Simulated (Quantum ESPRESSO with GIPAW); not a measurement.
# Ac2O3: reducing one 17O shielding tensor by hand

A GIPAW calculation (PBEsol, plane-wave PAW, Quantum ESPRESSO with GIPAW in a patched development version; no macroscopic shape term) gives this shielding tensor, in ppm and Cartesian axes, for one O site of Ac2O3 (atom 5; bound to Ac6; site symmetry -3m):

```
   -329.28        0.00        0.00
      0.00     -329.28        0.00
      0.00        0.00     -264.53
```

The cell is the P-3m1 form of a database entry, atoms relaxed, static and at 0 K, with no spin-orbit coupling beside its heavy atoms.

**Task.** Find the isotropic shielding, the principal values, span and skew, and the reduced anisotropy and asymmetry.

1. The isotropic value is a third of the trace: (-329.28 − 329.28 − 264.53) / 3 = -307.7 ppm.

2. Line positions depend to first order on the symmetric part alone, (σ + σᵀ)/2, which here differs from the tensor by rounding at most. Less the isotropic value it is

```
    -21.58        0.00        0.00
      0.00      -21.58        0.00
      0.00        0.00       43.17
```

3. For this traceless matrix D, let p = tr(D²)/6 = 465.8 and q = det(D)/2 = 10054. With φ = arccos(q / p^(3/2)) / 3 = 0.00°, the eigenvalues are 2√p cos(φ + 120°·m): 43.2, -21.6 and -21.6. So σ11 = -329.3, σ22 = -329.3 and σ33 = -264.5 ppm.

4. Span Ω = σ33 − σ11 = 64.8 ppm. Skew κ = 3(σ_iso − σ22)/Ω = 1.00.

5. In the Haeberlen order, zz is the value farthest from σ_iso (-264.5), yy the nearest (-329.3). The reduced anisotropy is σ_zz − σ_iso = 43.2 ppm and η = (σ_yy − σ_xx)/(σ_zz − σ_iso) = 0.00. η = 0 and κ = ±1 follow from the axis through the site.

6. From the shielding alone, a static powder pattern of a rigid site is 64.8 ppm wide, with its peak 64.8 ppm from the most shielded edge; the quadrupolar coupling of this nucleus reshapes it and can swamp it.

Measured cost of this study's runs, whether or not they are used above (PBEsol, Ac2O3, 5 atoms, k-mesh 5×5×3, cutoff 55 Ry), all on 4 MPI ranks of Arm Neoverse V1, shared host:

| program | run | wall time |
| --- | --- | --- |
| Quantum ESPRESSO's pw.x | SCF | 3 min |
| Quantum ESPRESSO's gipaw.x | NMR shieldings | 6.8 min |

Each time is that of one step. Some steps read the files of earlier runs, which need not all be listed here.

[Banner, clock, file and message-heading lines were taken out of the pw.x and gipaw.x logs.]

[Logs are printed without paths, hosts, clocks, repeated set-up lines and the standing remarks that a program may print on its own settings, such as how far it seeks lower states.]

[Hosts, paths, dates, database ids (printed as entryN), source tags and the programs' standing remarks are cut or masked in the printed files.]

[This study's Quantum ESPRESSO runs used a patched development version (8.0dev).]
